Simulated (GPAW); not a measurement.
# Near-edge structure at the Cu K edge of Cu2S (C2/c), part 2 of 4

How do site, polarisation and core hole shape the Cu K edge of Cu2S (C2/c)?

GPAW 26.7.0; X-ray absorption from dipole matrix elements to empty bands, plane-wave PAW LDA.

So far. Step 2 (Ground state of the crystal): The mesh shows a gap of only 0.10 eV, so the system is treated as a metal and the core electron is put at the Fermi level (neutral cell). Step 3 (Spectrum without a core hole, Cu atom 1): Main maxima below 30 eV (height): 9.2 eV (1.30), 12.8 eV (1.31), 20.8 eV (1.30) and 27.8 eV (1.38). A K edge sees empty p states on the absorber.

## 5. Spectrum with XCH, Cu atom 1

The holes are 6.8 Å apart. In GPAW the data set carries the hole's charge, so charge=0 means a charged cell and charge=-1 a neutral one. The excited electron is kept in the cell, where it fills the lowest empty states and screens the hole. After the field has converged, empty bands are computed with the density fixed and the dipole matrix elements are summed.

xas.py

```python
import numpy as np
from ase import Atoms
from ase.parallel import parprint, paropen
from gpaw import GPAW, PW, FermiDirac, Mixer, MixerDif, setup_paths
from gpaw.test import gen
setup_paths.insert(0, '.')
gen('Cu', name='fch1s', xcname='LDA', corehole=(1, 0, 1), write_xml=True)
from gpaw.mpi import world
world.barrier()

atoms = Atoms('Cu12S6',
    cell=[[0, 6.77262378, 0],
     [-6.00251006, -3.38631189, 0],
     [1.71862279, -3.38631189, 7.16821458]],
    scaled_positions=[[0.48230577, 0.75, 0.25],
     [0.14897244, 0.08333333, 0.25],
     [0.8156391, 0.41666667, 0.25],
     [0.85102756, 0.91666667, 0.75],
     [0.51769423, 0.25, 0.75],
     [0.1843609, 0.58333333, 0.75],
     [0.16666667, 0.83333333, 0],
     [0.83333333, 0.16666667, 0],
     [0.5, 0.5, 0],
     [0, 0, 0.5],
     [0.66666667, 0.33333333, 0.5],
     [0.33333333, 0.66666667, 0.5],
     [0.13329575, 0.75, 0.25],
     [0.79996242, 0.08333333, 0.25],
     [0.46662908, 0.41666667, 0.25],
     [0.20003758, 0.91666667, 0.75],
     [0.86670425, 0.25, 0.75],
     [0.53337092, 0.58333333, 0.75]],
    pbc=True)
atoms.calc = calc = GPAW(legacy_gpaw=True, mode=PW(430, force_complex_dtype=True), xc='LDA', setups={0: 'fch1s'},
    kpts={'size': (3, 3, 3), 'gamma': True}, occupations=FermiDirac(0.1),
    charge=-1, mixer=Mixer(0.1, 5, 50), maxiter=150,
    convergence={'density': 0.0001, 'eigenstates': 1e-6}, txt='scf.txt')
energy = atoms.get_potential_energy() + calc.get_reference_energy()
ef = calc.get_fermi_level()
out = dict(energy=energy, fermi=ef, forces=atoms.get_forces().tolist())
parprint(f'all-electron energy {energy:.4f} eV, Fermi level {ef:.4f} eV')
ev = np.array([[calc.get_eigenvalues(k, s) for k in range(len(calc.get_ibz_k_points()))] for s in range(calc.get_number_of_spins())])
out['homo'], out['lumo'], out['counts'] = ev[ev < ef].max(), ev[ev > ef].min(), sorted(set((ev < ef).sum((0, 2)).tolist()))
out['filled'] = (ev[:, 0] < ef).sum(1).tolist()

from ase.units import Ha
from gpaw.xas import dipole_matrix_elements
nb = int(calc.get_number_of_electrons() / 2) + 176
top, nb = nb, nb + 8 + nb // 12
nscf = calc.fixed_density(kpts={'size': (3, 3, 3), 'gamma': True}, nbands=nb,
    convergence={'bands': top, 'eigenstates': 5e-3}, maxiter=60, txt='nscf.txt')
cell = atoms.cell.array
ops = [cell.T @ U.T @ np.linalg.inv(cell.T) for U in nscf.wfs.kd.symmetry.op_scc]
E = np.arange(-6, 34, 0.1)
fwhm = np.interp(E, [4, 25], [1.55, 3.5])
Y, X, zero, highest = 0, 0, 1e9, 1e9
for spin in range(nscf.get_number_of_spins()):
    wfs = nscf.wfs
    mine = wfs.bd.get_slice()  # this rank's bands
    A = dipole_matrix_elements(wfs.setups[0])
    eps = np.zeros((wfs.kd.nibzkpts, nb))
    d = np.zeros((3, A.shape[1], wfs.kd.nibzkpts, nb), complex)
    for kpt in wfs.kpt_u:
        if kpt.s == spin and 0 in kpt.P_ani:
            eps[kpt.k, mine] = kpt.eps_n * Ha
            d[:, :, kpt.k, mine] = (kpt.weight * wfs.nspins / 2) ** 0.5 * np.inner(A, kpt.P_ani[0])
    world.sum(eps)
    world.sum(d)
    T = np.einsum('amkn,bmkn->abkn', d, d.conj()).real
    T = sum(np.einsum('ai,ijkn,bj->abkn', R, T, R) for R in ops) / len(ops)
    empty = eps > ef
    zero, highest = min(zero, eps[empty].min()), min(highest, eps[:, top - 1].min())
    lines = [(eps, T, empty)] if spin == 0 else lines + [(eps, T, empty)]
for eps, T, empty in lines:
    f = np.einsum('aakn->akn', T).reshape(3, -1)
    x = eps.ravel() - zero
    w = np.interp(x, E, fwhm) / 2.35482
    g = np.exp(-0.5 * ((E[:, None] - x) / w) ** 2) / (w * (2 * np.pi) ** 0.5)
    Y = Y + (f * empty.ravel()) @ g.T
    X = X + (f * ~empty.ravel()) @ g.T
out.update(E=E.round(2).tolist(), xas=Y.tolist(), xes=X.tolist(), zero=zero, valid=highest - zero, nk=len(eps), nb=nb)
for i in range(0, len(E), 10):
    parprint(f'{E[i]:7.2f}', *(f'{v:10.3e}' for v in Y[:, i]))
import json
with paropen('out.json', 'w') as f:
    json.dump(out, f)
```

The run is started by

```sh
$ OMP_NUM_THREADS=1 mpirun -n 4 gpaw python xas.py
```

Numbers of over 12 decimals in the logs are rounded to 6 here.

The program printed:

```text
Input parameters:
  charge: -1
  convergence: {density: 0.0001,
                eigenstates: 1e-06}
  kpts: {gamma: True,
         size: (3, 3, 3)}
  maxiter: 150
  mixer: {backend: pulay,
          beta: 0.1,
          method: separate,
          nmaxold: 5,
          weight: 50}
  mode: {ecut: 430.0,
         force_complex_dtype: True,
         name: pw}
  occupations: {fixmagmom: False,
                name: fermi-dirac,
                width: 0.1}
  setups: {0: fch1s}

Initialize ...

[... PAW data sets ...]

Reference energy: -595361.771485  # eV

Spin-paired calculation

[... convergence settings ...]
Symmetries present (total): 1
  [... symmetry matrices ...]

27 k-points: 3 x 3 x 3 Monkhorst-Pack grid
14 k-points in the irreducible part of the Brillouin zone
       k-points in crystal coordinates                weights
   0:     0.00000000    0.00000000    0.00000000          1/27
   1:     0.00000000    0.00000000    0.33333333          2/27
   2:     0.00000000    0.33333333   -0.33333333          2/27
   3:     0.00000000    0.33333333    0.00000000          2/27
   4:     0.00000000    0.33333333    0.33333333          2/27
   5:     0.33333333   -0.33333333   -0.33333333          2/27
   6:     0.33333333   -0.33333333    0.00000000          2/27
   7:     0.33333333   -0.33333333    0.33333333          2/27
   8:     0.33333333    0.00000000   -0.33333333          2/27
   9:     0.33333333    0.00000000    0.00000000          2/27
          ...
  13:     0.33333333    0.33333333    0.33333333          2/27

Wave functions: Plane wave expansion
  Cutoff energy: 430.000 eV
  Number of coefficients (min, max): 5884, 5912
  Pulay-stress correction: 0.000000 eV/Ang^3 (de/decut=0.000000)
  Using FFTW library
  Wavefunction extrapolation:
    Improved wavefunction reuse through dual PAW basis

Occupation numbers: Fermi-Dirac:
  width: 0.1000  # eV

Eigensolver
   Davidson(niter=2)

Densities:
  Coarse grid: 35*35*40 grid
  Fine grid: 70*70*80 grid
  Total Charge: 0.000000

Density mixing:
  Method: separate
  Backend: pulay
  Linear mixing parameter: 0.1
  old densities: 5
  Width of damping distribution: 1.1
  Damping of long wavelength oscillations: 50

[... Hamiltonian set-up ...]
Number of atoms: 18
Number of atomic orbitals: 132
Number of bands in calculation: 106
Number of valence electrons: 169
Bands to converge: occupied

... initialized

Initializing position-dependent things.

Density initialized from atomic densities
Creating initial wave functions:
  106 bands from LCAO basis set

                       S

            Cu  S    Cu
                    Cu
         S    Cu   Cu   S
             Cu        Cu
            Cu   S    Cu

          S     Cu

         Cu

Atomic positions and initial magnetic moments

Positions:
   0 Cu    -4.072227   -0.119836    1.792054    ( 0.0000,  0.0000,  0.0000)
   1 Cu    -0.070553   -0.119836    1.792054    ( 0.0000,  0.0000,  0.0000)
   2 Cu    -2.071390    3.266475    1.792054    ( 0.0000,  0.0000,  0.0000)
   3 Cu    -4.213334    0.119836    5.376161    ( 0.0000,  0.0000,  0.0000)
   4 Cu    -0.211660    0.119836    5.376161    ( 0.0000,  0.0000,  0.0000)
   5 Cu    -2.212497   -3.266475    5.376161    ( 0.0000,  0.0000,  0.0000)
   6 Cu    -5.002092   -1.693156    0.000000    ( 0.0000,  0.0000,  0.0000)
[...]
15 S     -4.213334   -4.289074    5.376161    ( 0.0000,  0.0000,  0.0000)
  16 S     -0.211660    2.483550    5.376161    ( 0.0000,  0.0000,  0.0000)
  17 S     -2.212497   -0.902762    5.376161    ( 0.0000,  0.0000,  0.0000)

Unit cell:
           periodic     x           y           z      points  spacing
  1. axis:    yes    0.000000    6.772624    0.000000    35     0.1490
  2. axis:    yes   -6.002510   -3.386312    0.000000    35     0.1668
  3. axis:    yes    1.718623   -3.386312    7.168215    40     0.1792

  Lengths:   6.772624   6.891824   8.111971
  Angles:   88.820250 114.673464 119.429488

Effective grid spacing dv^(1/3) = 0.1812

iter:   1  -106.788582
iter:   2   -94.934282   -0.60  -1.18
iter:   3   -91.938655   -0.88  -1.44
iter:   4   -91.741057   -1.96  -1.60
iter:   5   -91.611979   -1.91  -1.68
iter:   6   -91.427184   -2.48  -2.13
iter:   7   -91.381061   -2.46  -2.22
iter:   8   -91.371528c  -3.43  -2.86
iter:   9   -91.371117c  -4.17  -2.99
iter:  10   -91.369619c  -4.60  -3.21
iter:  11   -91.369278c  -4.67  -3.51
iter:  12   -91.369270c  -5.59  -3.73
iter:  13   -91.369262c  -6.04c -3.84
iter:  14   -91.369262c  -6.34c -4.00c

Converged after 14 iterations.

Dipole moment: (-0.317686, -0.010243, -0.326820) |e|*Ang

Energy contributions relative to reference atoms: (reference = -595361.771485)

Kinetic:        -54.250582
Potential:      +30.989032
External:        +0.000000
XC:             -69.391685
Entropy (-ST):   -0.097235
Local:           +1.332591
SIC:             +0.000000
--------------------------
Free energy:    -91.417879
Extrapolated:   -91.369262

Showing only first 2 kpts
 Kpt  Band  Eigenvalues  Occupancy
  0    82      5.67061    1.99926
  0    83      5.75473    1.99830
  0    84      6.36586    1.44451
  0    85      6.66041    0.24054

  1    82      5.59955    1.99964
  1    83      5.64859    1.99941
  1    84      5.87115    1.99455
[...]
Fermi level: 6.46142

No gap
No difference between direct/indirect transitions

Forces in eV/Ang:
  0 Cu    0.00000   -0.16228    0.00000
  1 Cu    0.01409    0.00190   -0.00137
  2 Cu   -0.01409    0.00190    0.00137
  3 Cu    0.00765   -0.02060   -0.06071
  4 Cu   -0.00000   -0.00931   -0.00000
  5 Cu   -0.00765   -0.02060    0.06070
  6 Cu    0.03768   -0.11367   -0.14170
[...]
15 S     0.00576   -0.02244    0.00012
 16 S    -0.00000   -0.05451   -0.00000
 17 S    -0.00576   -0.02245   -0.00012
Scalar-relativistic atomic LDA calculation for Cu (Copper, Z=29)
Core hole in 1s state (1s occupation: 1.0)
600 radial gridpoints.
|------------------------------------------------|
|------------------------------------------------|
[... the atom generator's iteration count ...]

Energy contributions:
-------------------------
Kinetic:    +1336.692400
XC:           -57.131451
Potential:  -2600.779951
-------------------------
Total:      -1321.219003

state      eigenvalue         ekin         rmax
-----------------------------------------------
1s^1.0 :  -337.058981   426.036309        0.034
2s^2.0 :   -41.859242    83.018235        0.193
2p^6.0 :   -37.118937    82.366106        0.153
3s^2.0 :    -4.941495    18.413630        0.596
3p^6.0 :    -3.402187    16.582998        0.594
3d^10.0:    -0.747943    11.230631        0.562
4s^1.0 :    -0.517664     1.791433        2.006
4p^0.0 :    -0.294182     1.077284        2.520
-----------------------------------------------
(units: Bohr and Hartree)

Generating PAW setup
Kinetic energy of the core from tauc = 1233.538363194992
Cutoffs:
rc(s)=2.200
rc(p)=2.200
rc(d)=2.000
rc(vbar)=1.800
rc(comp)=2.000
rc(nct)=2.200

Kinetic energy of the core states: 1222.594660
Charge: 1.0
Core electrons: 17.0
Valence electrons: 11.0
Pseudo-core charge: 0.267927
Shape function alpha=2.500
Pseudo-electron charge 3.306954
state    eigenvalue         norm
--------------------------------
4s(1) :    -0.517664     1.110086
*s    :     0.482336
4p(0) :    -0.294182     1.012069
*p    :     0.705818
3d(10):    -0.747943     0.192894
*d    :     0.252057
--------------------------------

Diagonalizing with gridspacing h=0.050

state   all-electron     PAW
-------------------------------
4s:      -0.517664    -0.517809
4p:      -0.294182    -0.294289
3d:      -0.747943    -0.748405
*f:                   -0.018700
-------------------------------
all-electron energy -595453.1407 eV, Fermi level 6.4614 eV
[...]
31.00  1.793e-07  1.572e-07  1.584e-07
  32.00  1.812e-07  1.462e-07  1.614e-07
  33.00  1.794e-07  1.368e-07  1.589e-07
```

It took 2.1 min on 4 MPI ranks of Intel Xeon 6975P-C (Granite Rapids), shared host; peak memory 0.62 GiB; 8.2 min of CPU time.

The Cu K spectrum, Cu atom 1, excited-electron core hole (neutral cell) (energy from the lowest empty level; intensity scaled to a mean of 1 over the first 20 eV; polarised curves are means over the symmetry-equivalent atoms):

| E (eV) | isotropic | ε ∥ x | ε ∥ y | ε ∥ z |
| --- | --- | --- | --- | --- |
| -2.0 | 0.00 | 0.00 | 0.00 | 0.00 |
| -1.4 | 0.01 | 0.00 | 0.00 | 0.03 |
| -0.8 | 0.08 | 0.01 | 0.03 | 0.20 |
| -0.2 | 0.24 | 0.05 | 0.10 | 0.58 |
| 0.4 | 0.41 | 0.15 | 0.21 | 0.87 |
| 1.0 | 0.48 | 0.27 | 0.35 | 0.83 |
| 1.6 | 0.53 | 0.38 | 0.48 | 0.72 |
| 2.2 | 0.61 | 0.45 | 0.63 | 0.76 |
| 2.8 | 0.70 | 0.55 | 0.76 | 0.80 |
| 3.4 | 0.73 | 0.65 | 0.80 | 0.76 |
| 4.0 | 0.73 | 0.71 | 0.77 | 0.70 |
| 4.6 | 0.80 | 0.81 | 0.84 | 0.75 |
| 5.2 | 0.94 | 0.94 | 0.91 | 0.97 |
| 5.8 | 1.11 | 1.07 | 0.98 | 1.27 |
| 6.4 | 1.28 | 1.23 | 1.19 | 1.41 |
| 7.0 | 1.35 | 1.33 | 1.42 | 1.32 |
| 7.6 | 1.25 | 1.26 | 1.41 | 1.08 |
| 8.2 | 1.12 | 1.18 | 1.28 | 0.90 |
| 8.8 | 1.11 | 1.21 | 1.23 | 0.89 |
| 9.4 | 1.18 | 1.32 | 1.26 | 0.97 |
| 10.0 | 1.22 | 1.37 | 1.27 | 1.01 |
| 10.6 | 1.19 | 1.32 | 1.24 | 1.00 |
| 11.2 | 1.12 | 1.20 | 1.18 | 0.98 |
| 11.8 | 1.07 | 1.09 | 1.12 | 1.00 |
| 12.4 | 1.06 | 1.04 | 1.10 | 1.04 |
| 13.0 | 1.06 | 1.01 | 1.08 | 1.10 |
| 13.6 | 1.06 | 0.97 | 1.04 | 1.18 |
| 14.2 | 1.07 | 0.92 | 1.00 | 1.29 |
| 14.8 | 1.10 | 0.89 | 0.99 | 1.40 |
| 15.4 | 1.11 | 0.89 | 1.02 | 1.44 |
| 16.0 | 1.11 | 0.90 | 1.03 | 1.38 |
| 16.6 | 1.08 | 0.93 | 1.03 | 1.27 |
| 17.2 | 1.05 | 0.97 | 1.03 | 1.16 |
| 17.8 | 1.05 | 1.03 | 1.06 | 1.07 |
| 18.4 | 1.08 | 1.10 | 1.11 | 1.02 |
| 19.0 | 1.11 | 1.16 | 1.17 | 1.00 |
| 19.6 | 1.13 | 1.20 | 1.20 | 0.99 |
| 20.2 | 1.12 | 1.18 | 1.19 | 0.98 |
| 20.8 | 1.09 | 1.14 | 1.16 | 0.97 |
| 21.4 | 1.05 | 1.09 | 1.12 | 0.95 |
| 22.0 | 1.02 | 1.04 | 1.08 | 0.92 |
| 22.6 | 0.99 | 1.03 | 1.05 | 0.89 |
| 23.2 | 0.98 | 1.05 | 1.03 | 0.85 |
| 23.8 | 0.99 | 1.11 | 1.02 | 0.83 |
| 24.4 | 1.02 | 1.18 | 1.05 | 0.83 |
| 25.0 | 1.07 | 1.26 | 1.09 | 0.86 |
| 25.6 | 1.12 | 1.33 | 1.13 | 0.89 |
| 26.2 | 1.15 | 1.36 | 1.17 | 0.93 |
| 26.8 | 1.16 | 1.36 | 1.18 | 0.95 |
| 27.4 | 1.15 | 1.31 | 1.18 | 0.95 |
| 28.0 | 1.11 | 1.24 | 1.15 | 0.93 |
| 28.6 | 1.06 | 1.17 | 1.10 | 0.90 |
| 29.2 | 1.01 | 1.10 | 1.05 | 0.88 |
| 29.8 | 0.98 | 1.06 | 0.99 | 0.88 |
| 30.4 | 0.96 | 1.04 | 0.95 | 0.89 |
| 31.0 | 0.95 | 1.03 | 0.91 | 0.91 |

Main maxima below 30 eV (height): 7.0 eV (1.35), 10.0 eV (1.22), 15.6 eV (1.11), 19.6 eV (1.13) and 26.8 eV (1.16). 

The total-energy difference is 8991.96 eV. One term is added: -29.79 eV, since the hole is spin-paired here and a spin-polarised one costs that much less in the free atom (computed apart). The photon energy is then 8962.17 eV. The tabulated edge of the element is 8979 eV. The functional leaves an error in such absolute values: in the free atom LDA prices this hole 18.3 eV below PBE (computed apart), and PBE is itself good to a few eV.

## 6. Spectrum with XCH, Cu atom 3

The holes are 6.8 Å apart. The excited electron is kept in the cell, where it fills the lowest empty states and screens the hole. After the field has converged, empty bands are computed with the density fixed and the dipole matrix elements are summed.

The absorber has 2 S at 2.17 Å (linear, site symmetry -1).

xas.py, as its differences from that of step 5:

```diff
@@ -33,3 +33,3 @@
     pbc=True)
-atoms.calc = calc = GPAW(legacy_gpaw=True, mode=PW(430, force_complex_dtype=True), xc='LDA', setups={0: 'fch1s'},
+atoms.calc = calc = GPAW(legacy_gpaw=True, mode=PW(430, force_complex_dtype=True), xc='LDA', setups={6: 'fch1s'},
     kpts={'size': (3, 3, 3), 'gamma': True}, occupations=FermiDirac(0.1),
@@ -59,3 +59,3 @@
     mine = wfs.bd.get_slice()  # this rank's bands
-    A = dipole_matrix_elements(wfs.setups[0])
+    A = dipole_matrix_elements(wfs.setups[6])
     eps = np.zeros((wfs.kd.nibzkpts, nb))
@@ -63,5 +63,5 @@
     for kpt in wfs.kpt_u:
-        if kpt.s == spin and 0 in kpt.P_ani:
+        if kpt.s == spin and 6 in kpt.P_ani:
             eps[kpt.k, mine] = kpt.eps_n * Ha
-            d[:, :, kpt.k, mine] = (kpt.weight * wfs.nspins / 2) ** 0.5 * np.inner(A, kpt.P_ani[0])
+            d[:, :, kpt.k, mine] = (kpt.weight * wfs.nspins / 2) ** 0.5 * np.inner(A, kpt.P_ani[6])
     world.sum(eps)
```

The program printed:

```text
Input parameters:
  charge: -1
  convergence: {density: 0.0001,
                eigenstates: 1e-06}
  kpts: {gamma: True,
         size: (3, 3, 3)}
  maxiter: 150
  mixer: {backend: pulay,
          beta: 0.1,
          method: separate,
          nmaxold: 5,
          weight: 50}
  mode: {ecut: 430.0,
         force_complex_dtype: True,
         name: pw}
  occupations: {fixmagmom: False,
[...]
*d    :     0.252057
--------------------------------

Diagonalizing with gridspacing h=0.050

state   all-electron     PAW
-------------------------------
4s:      -0.517664    -0.517809
4p:      -0.294182    -0.294289
3d:      -0.747943    -0.748405
*f:                   -0.018700
-------------------------------
all-electron energy -595452.9685 eV, Fermi level 6.4354 eV
[...]
32.00  1.691e-07  1.591e-07  1.520e-07
  33.00  1.635e-07  1.619e-07  1.490e-07
[key lines of the parts left out:]
Converged after 16 iterations.
Dipole moment: (-0.430086, -0.727112, 0.000000) |e|*Ang
Free energy:    -91.244996
Fermi level: 6.43541
```

The job ended after 2.1 min (4 MPI ranks; peak memory 0.62 GiB).

The Cu K spectrum, Cu atom 3, excited-electron core hole (neutral cell) (energy from the lowest empty level; intensity scaled to a mean of 1 over the first 20 eV; polarised curves are means over the symmetry-equivalent atoms):

| E (eV) | isotropic | ε ∥ x | ε ∥ y | ε ∥ z |
| --- | --- | --- | --- | --- |
| -2.0 | 0.00 | 0.00 | 0.00 | 0.00 |
| -1.4 | 0.01 | 0.01 | 0.03 | 0.01 |
| -0.8 | 0.09 | 0.08 | 0.17 | 0.04 |
| -0.2 | 0.30 | 0.26 | 0.52 | 0.12 |
| 0.4 | 0.55 | 0.54 | 0.85 | 0.28 |
| 1.0 | 0.79 | 0.91 | 0.95 | 0.50 |
| 1.6 | 1.02 | 1.35 | 0.98 | 0.72 |
| 2.2 | 1.13 | 1.58 | 1.02 | 0.80 |
| 2.8 | 1.08 | 1.42 | 1.05 | 0.77 |
| 3.4 | 0.97 | 1.16 | 1.04 | 0.73 |
| 4.0 | 0.86 | 0.95 | 0.93 | 0.70 |
| 4.6 | 0.76 | 0.78 | 0.81 | 0.69 |
| 5.2 | 0.74 | 0.73 | 0.77 | 0.72 |
| 5.8 | 0.78 | 0.77 | 0.78 | 0.78 |
| 6.4 | 0.81 | 0.80 | 0.82 | 0.81 |
| 7.0 | 0.86 | 0.85 | 0.87 | 0.86 |
| 7.6 | 0.91 | 0.91 | 0.85 | 0.97 |
| 8.2 | 0.97 | 0.99 | 0.77 | 1.16 |
| 8.8 | 1.09 | 1.12 | 0.75 | 1.39 |
| 9.4 | 1.21 | 1.24 | 0.86 | 1.52 |
| 10.0 | 1.25 | 1.26 | 1.00 | 1.49 |
| 10.6 | 1.22 | 1.19 | 1.14 | 1.34 |
| 11.2 | 1.18 | 1.11 | 1.25 | 1.17 |
| 11.8 | 1.15 | 1.09 | 1.32 | 1.05 |
| 12.4 | 1.13 | 1.10 | 1.34 | 0.96 |
| 13.0 | 1.10 | 1.12 | 1.31 | 0.88 |
| 13.6 | 1.09 | 1.13 | 1.28 | 0.85 |
| 14.2 | 1.10 | 1.13 | 1.29 | 0.89 |
| 14.8 | 1.13 | 1.13 | 1.33 | 0.94 |
| 15.4 | 1.13 | 1.10 | 1.33 | 0.95 |
| 16.0 | 1.08 | 1.04 | 1.28 | 0.92 |
| 16.6 | 1.01 | 0.99 | 1.18 | 0.88 |
| 17.2 | 0.96 | 0.96 | 1.08 | 0.86 |
| 17.8 | 0.95 | 0.97 | 1.01 | 0.87 |
| 18.4 | 0.97 | 1.00 | 0.99 | 0.91 |
| 19.0 | 0.99 | 1.02 | 0.99 | 0.97 |
| 19.6 | 1.01 | 1.02 | 0.98 | 1.04 |
| 20.2 | 1.02 | 1.01 | 0.95 | 1.11 |
| 20.8 | 1.03 | 1.00 | 0.91 | 1.18 |
| 21.4 | 1.04 | 1.00 | 0.89 | 1.24 |
| 22.0 | 1.06 | 1.00 | 0.88 | 1.30 |
| 22.6 | 1.08 | 1.02 | 0.88 | 1.35 |
| 23.2 | 1.11 | 1.05 | 0.90 | 1.38 |
| 23.8 | 1.13 | 1.08 | 0.92 | 1.38 |
| 24.4 | 1.14 | 1.10 | 0.96 | 1.37 |
| 25.0 | 1.15 | 1.09 | 1.00 | 1.35 |
| 25.6 | 1.14 | 1.07 | 1.04 | 1.32 |
| 26.2 | 1.13 | 1.02 | 1.07 | 1.29 |
| 26.8 | 1.11 | 0.98 | 1.08 | 1.26 |
| 27.4 | 1.07 | 0.94 | 1.06 | 1.22 |
| 28.0 | 1.04 | 0.90 | 1.03 | 1.18 |
| 28.6 | 1.00 | 0.88 | 0.99 | 1.12 |
| 29.2 | 0.96 | 0.88 | 0.95 | 1.06 |
| 29.8 | 0.94 | 0.90 | 0.92 | 1.01 |
| 30.4 | 0.93 | 0.93 | 0.90 | 0.96 |
| 31.0 | 0.93 | 0.96 | 0.90 | 0.92 |

Main maxima below 30 eV (height): 2.2 eV (1.13), 10.0 eV (1.25), 15.0 eV (1.14) and 25.0 eV (1.15). 

The total-energy difference is 8992.13 eV. With the free-atom term of -29.79 eV for this edge, the photon energy is 8962.34 eV.

(Part 2 of 4 ends here.)

[Banner, clock and machine lines of the logs are left out without a mark of their own.]

[Logs are printed without paths, hosts, clocks, repeated set-up lines and the standing remarks that a program may print on its own settings, such as how far it seeks lower states.]

[Hosts, paths, dates, database ids (printed as entryN), source tags and the programs' standing remarks are cut or masked in the printed files.]

[Lists of maxima count a maximum above −3 eV only where it reaches 4 % of the highest in the window and stands out from its surroundings by 2 % of it (1.5 % where it reaches 55 %); shoulders and weaker maxima are passed over, and of the rest the first, up to two pre-edge ones and the few strongest are named.]
